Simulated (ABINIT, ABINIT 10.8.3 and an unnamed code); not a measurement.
# CaH2O2 (C2): Bethe-Salpeter spectra with ABINIT

Wanted: excitons and ε₂ of CaH2O2 (C2), with cost.

Method: LDA and many-body steps on it, plane waves, in ABINIT 10.8.3 and the unnamed code.

This is a report of a sequence of runs, with most program output left out.

**1. Starting point**

The structure is monoclinic, space group C2 (No. 5). The conventional cell has a = 6.317 Å, b = 3.591 Å, c = 5.011 Å, α = 90.00°, β = 97.25°, γ = 90.00°. Nearest to Ca lie 6 O at 2.38 to 2.39 Å. H has 1 O at 0.98 Å nearest. O has 2 H at 0.98 to 2.33 Å and 3 Ca at 2.38 to 2.39 Å nearest. Farther neighbours and most contacts between anions are not listed.

The cell and positions are those that the Materials Project relaxed with its own functionals (PBE, PBE+U or r2SCAN), kept fixed.

**2. Empty states on the mesh, 4×4×2 mesh, 43 bands**

This step: ABINIT 10.8.3; DFT, LDA, plane waves, norm-conserving pseudopotentials.

The sums over transitions need many empty states on a uniform mesh; this step solves for them.

Input file run.abi:

```
acell 3*1.0 Angstrom
rprim 
  3.158491000000 -1.795717000000 0.000000000000
  3.158491000000 1.795717000000 -0.000000000000
  -0.632559000000 -0.000000000000 4.971124000000
ntypat 3
znucl 20 1 8
natom 5
typat 1 2 2 3 3
xred 
  0.945035000000 0.054965000000 0.000000000000
  0.146910000000 0.430865000000 0.583473000000
  0.569135000000 0.853090000000 0.416527000000
  0.254064000000 0.361237000000 0.769702000000
  0.638763000000 0.745936000000 0.230298000000
pp_dirpath "pseudos"
pseudos "Ca.upf, H.upf, O.upf"
ecut 36
ngkpt 4 4 2
nshiftk 1
shiftk 0 0 0
kptopt 1
chksymbreak 0
iscf -2
irdden 1
istwfk *1
nband 43
nbdbuf 4
tolwfr 1e-09
nstep 60
prtvol 0
indata_prefix "in"
outdata_prefix "out"
tmpdata_prefix "tmp"
```

On the command line:

```console
> OMP_NUM_THREADS=1 mpirun -n 4 abinit run.abi > log
```

Numbers from this step:

| Item | Value |
| --- | --- |
| gap | 3.933 eV |
| k of the valence top | 0, 0, 0.5 |
| k of the conduction bottom | 0, 0, 0 |
| least direct gap | 3.987 eV |
| k points computed | 14 |
| lowest point of the top converged band, above the valence top | 30.02 eV |

On this mesh the gap is 3.933 eV.

The density comes from a self-consistent run that is not shown.

**3. Screening, 4×4×2 mesh, 39 bands, screening to 98 eV**

The RPA dielectric matrix is built and inverted for each q.

This step: RPA screening on LDA, plane waves, norm-conserving pseudopotentials.

Changes to run.abi since step 2:

```diff
@@ -23,10 +23,11 @@
 chksymbreak 0
-iscf -2
-irdden 1
 istwfk *1
-nband 43
-nbdbuf 4
-tolwfr 1e-09
-nstep 60
-prtvol 0
+occopt 1
+irdwfk 1
+optdriver 3
+nband 39
+ecuteps 3.6
+inclvkb 2
+awtr 1
+symchi 1
 indata_prefix "in"
```

This step gave:

```yaml
eps_infinity_with_local_fields_on_this_mesh_along_the_program_s_q_direction: 2.593
the_same_without_local_fields: 2.833
plasma_frequency: 24.22 eV
plane_waves_in_the_screening_matrix: 115
```

Local fields lower ε∞ by 8 %. On a Γ-centred mesh this coarse the value itself is usually too large, while a short band sum pulls it down.

**4. Self-energy, 4×4×2 mesh, 39 bands, screening to 98 eV**

The self-energy is evaluated for the states that the input lists, and the levels follow from it, in one-shot runs by the linearised quasiparticle equation.

This step: G0W0 on LDA, plane waves, norm-conserving pseudopotentials.

Changes to run.abi since step 3:

```diff
@@ -26,8 +26,17 @@
 irdwfk 1
-optdriver 3
+optdriver 4
 nband 39
+gwcalctyp 0
+ecutsigx 36
+symsigma 1
+nkptgw 2
+kptgw 
+  0.0000000000 0.0000000000 0.5000000000
+  0.0000000000 0.0000000000 0.0000000000
+bdgw 
+  11 14
+  11 14
 ecuteps 3.6
-inclvkb 2
-awtr 1
-symchi 1
+irdscr 1
+ppmodel 1
 indata_prefix "in"
```

This step gave:

| Item | Value |
| --- | --- |
| G0W0 gap on the points computed | 6.592 eV |
| starting gap on the mesh | 3.933 eV |
| k of the valence top | 0, 0, 0.5 |
| k of the conduction bottom | 0, 0, 0 |
| least direct G0W0 gap on the computed points | 6.603 eV |

The gap on the mesh goes from 3.93 eV to 6.59 eV, a correction of +2.66 eV.

The gap opens by 2.659 eV; the next steps shift the empty bands rigidly by 2.659 eV.

**5. Excitons**

Optical absorption needs the electron-hole interaction, solved here in a basis of vertical transitions on the mesh.

This step: Bethe-Salpeter equation on LDA with a scissors shift, plane waves, norm-conserving pseudopotentials.

Changes to run.abi since step 4:

```diff
@@ -26,17 +26,17 @@
 irdwfk 1
-optdriver 4
-nband 39
-gwcalctyp 0
-ecutsigx 36
-symsigma 1
-nkptgw 2
-kptgw 
-  0.0000000000 0.0000000000 0.5000000000
-  0.0000000000 0.0000000000 0.0000000000
-bdgw 
-  11 14
-  11 14
+optdriver 99
+bs_calctype 1
+mbpt_sciss 2.659 eV
+bs_loband 7
+nband 17
+bs_exchange_term 1
+bs_coulomb_term 11
+bs_coupling 0
+bs_algorithm 1
+bs_freq_mesh 0 13 0.1 eV
+zcut 0.15 eV
 ecuteps 3.6
+ecutwfn 18
+inclvkb 2
 irdscr 1
-ppmodel 1
 indata_prefix "in"
```

This step gave:

| Property | Result |
| --- | --- |
| direct gap of the transition levels | 6.646 eV |
| transitions in the window | 960 |
| first strong exciton (over a fiftieth of the strongest listed) | 5.320 eV |
| lowest state | 5.320 eV |
| binding of the lowest state below the direct gap | 1.326 eV |
| Coulomb term of one mesh cell | 1.295 eV |

The binding is 1.0 times the screened Coulomb term of one mesh cell (1.30 eV), so it is not shown settled.

The lowest state lies at 5.320 eV, 1.326 eV under the direct gap.

Lines within 3 meV are set at the lowest of them, and the highest group, which the list may cut short, is left out. Exciton lines, with heights relative to the strongest:

```
position (eV)  oscillator strength, relative
        5.320                            100
        5.339                             90
        6.071                            0.5
        6.108                             23
        6.690                            100
        6.730                             74
        6.738                             56
        6.899                            3.5
        6.946                            1.5
        7.022                            0.4
        7.063                            0.5
        7.140                            1.0
        7.205                            0.4
        7.318                            0.7
        7.343                            6.6
```

The ε₂ has structure finer than the step of the table below, so its rows give means over 0.5 eV, whole bins alone (the curve runs from 0 to 13 eV). Peaks (eV: height): BSE 5.30: 2.67, 6.70: 3.39, 8.20: 2.91, 9.90: 1.93; no electron-hole interaction 6.70: 1.03, 8.30: 1.68, 9.30: 2.44, 10.50: 2.81, 11.80: 2.30; Kohn-Sham, no shift 4.00: 1.11, 5.60: 1.79, 6.60: 2.42, 7.80: 2.83, 9.10: 2.31, 10.30: 2.11.

Mean over the three Cartesian directions of q; broadening 0.15 eV; transition window only. Limits: finite bands, cutoff and mesh; coarse k mesh; exciton not shown settled in the k mesh. The ε₂ by photon energy; means over each step:

```
photon energy (eV)      BSE  no electron-hole interaction  Kohn-Sham, no shift
               0.5  0.00261                       0.00115              0.00330
               1.0  0.00540                       0.00235              0.00692
               1.5  0.00860                       0.00364               0.0113
               2.0   0.0125                       0.00506               0.0173
               2.5   0.0177                       0.00674               0.0268
               3.0   0.0251                       0.00873               0.0478
               3.5   0.0373                        0.0112                0.150
               4.0   0.0615                        0.0145                0.694
               4.5    0.133                        0.0191                0.217
               5.0    0.773                        0.0267                0.278
               5.5     1.45                        0.0418                 1.12
               6.0    0.556                        0.0940                0.946
               6.5     1.65                         0.592                 1.96
               7.0     1.44                         0.340                 2.07
               7.5     1.58                         0.235                 2.32
               8.0     2.63                         0.778                 2.60
               8.5     2.46                          1.04                 2.16
               9.0     1.68                          1.57                 1.98
               9.5     1.76                          2.17                 1.70
              10.0     1.79                          2.16                 1.70
              10.5     1.52                          2.64                 1.65
              11.0     1.42                          2.38                 1.22
              11.5     1.56                          1.85                 1.25
              12.0     1.11                          1.90                0.807
              12.5    0.871                          1.59                0.483
```

**6. Triplet (no exchange term)**

Changes to run.abi since step 5:

```diff
@@ -29,5 +29,5 @@
 mbpt_sciss 2.659 eV
-bs_loband 7
-nband 17
-bs_exchange_term 1
+bs_loband 9
+nband 14
+bs_exchange_term 0
 bs_coulomb_term 11
@@ -35,3 +35,3 @@
 bs_algorithm 1
-bs_freq_mesh 0 13 0.1 eV
+bs_freq_mesh 0 11 0.1 eV
 zcut 0.15 eV
```

The lowest triplet lies at 5.301 eV; without spin-orbit coupling triplets are dark, so no spectrum is read.

**7. Beyond Tamm-Dancoff**

Changes to run.abi since step 6:

```diff
@@ -31,5 +31,5 @@
 nband 14
-bs_exchange_term 0
+bs_exchange_term 1
 bs_coulomb_term 11
-bs_coupling 0
+bs_coupling 1
 bs_algorithm 1
```

Numbers from this step:

```
direct gap of the transition levels              : 6.646 eV
transitions in the window                        : 256
lowest state                                     : 5.34 eV
binding of the lowest state below the direct gap : 1.306 eV
Coulomb term of one mesh cell                    : 1.295 eV
```

The binding is 1.0 times the screened Coulomb term of one mesh cell (1.30 eV), so it is not shown settled.

The lowest state lies at 5.340 eV, 1.306 eV under the direct gap.

The ε₂ has structure finer than the step of the table below, so its rows give means over 0.5 eV, whole bins alone (the curve runs from 0 to 10.9 eV). Peaks (eV: height): BSE 5.30: 2.12, 6.80: 2.61, 7.90: 1.79; no electron-hole interaction 6.70: 1.02, 8.30: 1.65, 9.30: 2.37, 10.50: 1.84; Kohn-Sham, no shift 4.00: 1.10, 5.60: 1.77, 6.60: 2.35, 7.80: 1.87.

Mean over the three Cartesian directions of q; broadening 0.15 eV; transition window only. Limits: finite bands, cutoff and mesh; coarse k mesh; exciton not shown settled in the k mesh. Table of ε₂ by photon energy; means over each step:

```
photon energy (eV)      BSE  no electron-hole interaction  Kohn-Sham, no shift
               0.5  0.00168                        7.6e-4              0.00247
               1.0  0.00350                       0.00157              0.00523
               1.5  0.00559                       0.00245              0.00868
               2.0  0.00822                       0.00345               0.0136
               2.5   0.0118                       0.00463               0.0220
               3.0   0.0171                       0.00608               0.0416
               3.5   0.0261                       0.00797                0.142
               4.0   0.0444                        0.0106                0.684
               4.5   0.0995                        0.0144                0.204
               5.0    0.586                        0.0210                0.260
               5.5     1.24                        0.0349                 1.10
               6.0    0.412                        0.0856                0.909
               6.5     1.09                         0.582                 1.89
               7.0     1.31                         0.327                 1.86
               7.5     1.03                         0.219                 1.61
               8.0     1.72                         0.755                 1.59
               8.5     1.27                          1.01                0.885
               9.0     1.07                          1.51                0.196
               9.5    0.791                          2.04               0.0696
              10.0    0.512                          1.61               0.0395
              10.5    0.168                          1.70               0.0262
```

**8. Dielectric constant by perturbation theory**

This step: unnamed code; DFT, LDA, linear response to an electric field, plane waves, PAW.

ε∞ sets how strongly the crystal screens. Perturbation theory gives it with local fields and without a sum over empty bands.

Input file input.yaml:

```yaml
crystal:
  lattice:
    - [3.158491, -1.795717, 0.0]
    - [3.158491, 1.795717, 0.0]
    - [-0.632559, 0.0, 4.971124]
  atoms:
    - { symbol: Ca, position: [0.945035, 0.054965, 0.0] }
    - { symbol: H, position: [0.14691, 0.430865, 0.583473] }
    - { symbol: H, position: [0.569135, 0.85309, 0.416527] }
    - { symbol: O, position: [0.254064, 0.361237, 0.769702] }
    - { symbol: O, position: [0.638763, 0.745936, 0.230298] }
kpoints:
  mp_grid: { grid: [8, 8, 4] }
hamiltonian:
  xc: lda
scf:
  occupations: { method: fixed }
dielectric: {}
```

On the command line:

```console
> dft run input.yaml --threads 4 --pin off --max-ram 7372MiB --backend cpu --events-out ev --progress --plain --runs-dir out
```

Elapsed: 11 s, on 4 threads; peak memory 0.77 GiB.

The field response gives a mean ε∞ of 2.72, which the model screening below takes as its input.

**9. Model screening**

This step: ABINIT 10.8.3; Bethe-Salpeter equation on LDA with a scissors shift, plane waves, norm-conserving pseudopotentials.

Changes to run.abi since step 7:

```diff
@@ -29,9 +29,9 @@
 mbpt_sciss 2.659 eV
-bs_loband 9
-nband 14
+bs_loband 7
+nband 17
 bs_exchange_term 1
-bs_coulomb_term 11
-bs_coupling 1
-bs_algorithm 1
-bs_freq_mesh 0 11 0.1 eV
+bs_coulomb_term 21
+bs_coupling 0
+bs_algorithm 2
+bs_freq_mesh 0 13 0.1 eV
 zcut 0.15 eV
@@ -40,3 +40,6 @@
 inclvkb 2
-irdscr 1
+mdf_epsinf 2.72
+irdden 1
+bs_haydock_niter 300
+bs_haydock_tol -0.02 0
 indata_prefix "in"
```

On the command line:

```console
> OMP_NUM_THREADS=1 mpirun -n 4 abinit run.abi > log
```

Numbers from this step:

| Quantity | Value |
| --- | --- |
| direct gap of the transition levels | 6.646 eV |
| transitions in the window | 960 |
| Coulomb term of one mesh cell | 1.237 eV |

**10. Empty states on the mesh, 6×6×4 mesh, 29 bands**

This step: DFT, LDA, plane waves, norm-conserving pseudopotentials.

Changes to run.abi since step 9:

```diff
@@ -18,28 +18,15 @@
 ecut 36
-ngkpt 4 4 2
+ngkpt 6 6 4
 nshiftk 1
-shiftk 0 0 0
-kptopt 1
+shiftk 0.11 0.21 0.31
+kptopt 3
 chksymbreak 0
+iscf -2
+irdden 1
 istwfk *1
-occopt 1
-irdwfk 1
-optdriver 99
-bs_calctype 1
-mbpt_sciss 2.659 eV
-bs_loband 7
-nband 17
-bs_exchange_term 1
-bs_coulomb_term 21
-bs_coupling 0
-bs_algorithm 2
-bs_freq_mesh 0 13 0.1 eV
-zcut 0.15 eV
-ecuteps 3.6
-ecutwfn 18
-inclvkb 2
-mdf_epsinf 2.72
-irdden 1
-bs_haydock_niter 300
-bs_haydock_tol -0.02 0
+nband 29
+nbdbuf 4
+tolwfr 1e-09
+nstep 60
+prtvol 0
 indata_prefix "in"
```

This step gave:

| Item | Value |
| --- | --- |
| gap | 4.057 eV |
| k of the valence top | 0.0183, 0.035, -0.4225 |
| k of the conduction bottom | 0.0183, 0.035, 0.0775 |
| least direct gap | 4.110 eV |
| k points computed | 144 |
| lowest point of the top converged band, above the valence top | 17.09 eV |

On this mesh the gap is 4.057 eV.

**11. Denser, shifted k mesh (6×6×4)**

This step: Bethe-Salpeter equation on LDA with a scissors shift, plane waves, norm-conserving pseudopotentials.

Changes to run.abi since step 10:

```diff
@@ -23,10 +23,23 @@
 chksymbreak 0
-iscf -2
+istwfk *1
+occopt 1
+irdwfk 1
+optdriver 99
+bs_calctype 1
+mbpt_sciss 2.659 eV
+bs_loband 7
+nband 17
+bs_exchange_term 1
+bs_coulomb_term 21
+bs_coupling 0
+bs_algorithm 2
+bs_freq_mesh 0 13 0.1 eV
+zcut 0.15 eV
+ecuteps 3
+ecutwfn 18
+inclvkb 2
+mdf_epsinf 2.72
 irdden 1
-istwfk *1
-nband 29
-nbdbuf 4
-tolwfr 1e-09
-nstep 60
-prtvol 0
+bs_haydock_niter 300
+bs_haydock_tol -0.02 0
 indata_prefix "in"
```

This step gave:

* direct gap of the transition levels: 6.769 eV
* transitions in the window: 4320
* Coulomb term of one mesh cell: 0.7492 eV

(Part 1 of 2 ends here.)

[Paths, hosts, dates, memory and timing lines, banners, echoed tables and standing remarks are left out of the program output.]

[Logs are printed without paths, hosts, clocks, repeated set-up lines and the standing remarks that a program may print on its own settings, such as how far it seeks lower states.]

[Runs of the session that timed out or met a known fault of the program may be left out.]

[Hosts, paths, dates, database ids (printed as entryN), source tags and the programs' standing remarks are cut or masked in the printed files.]

[G0W0 gaps are taken among the corrected bands and points alone; a level outside them can change the order at an edge.]

[Where the unnamed code stands beside ABINIT at settings called matched, ABINIT's density can come from a denser mesh and the files from another edition; pairs whose starting gaps differed by over 0.03 eV were left out, so agreement reads better than it is.]
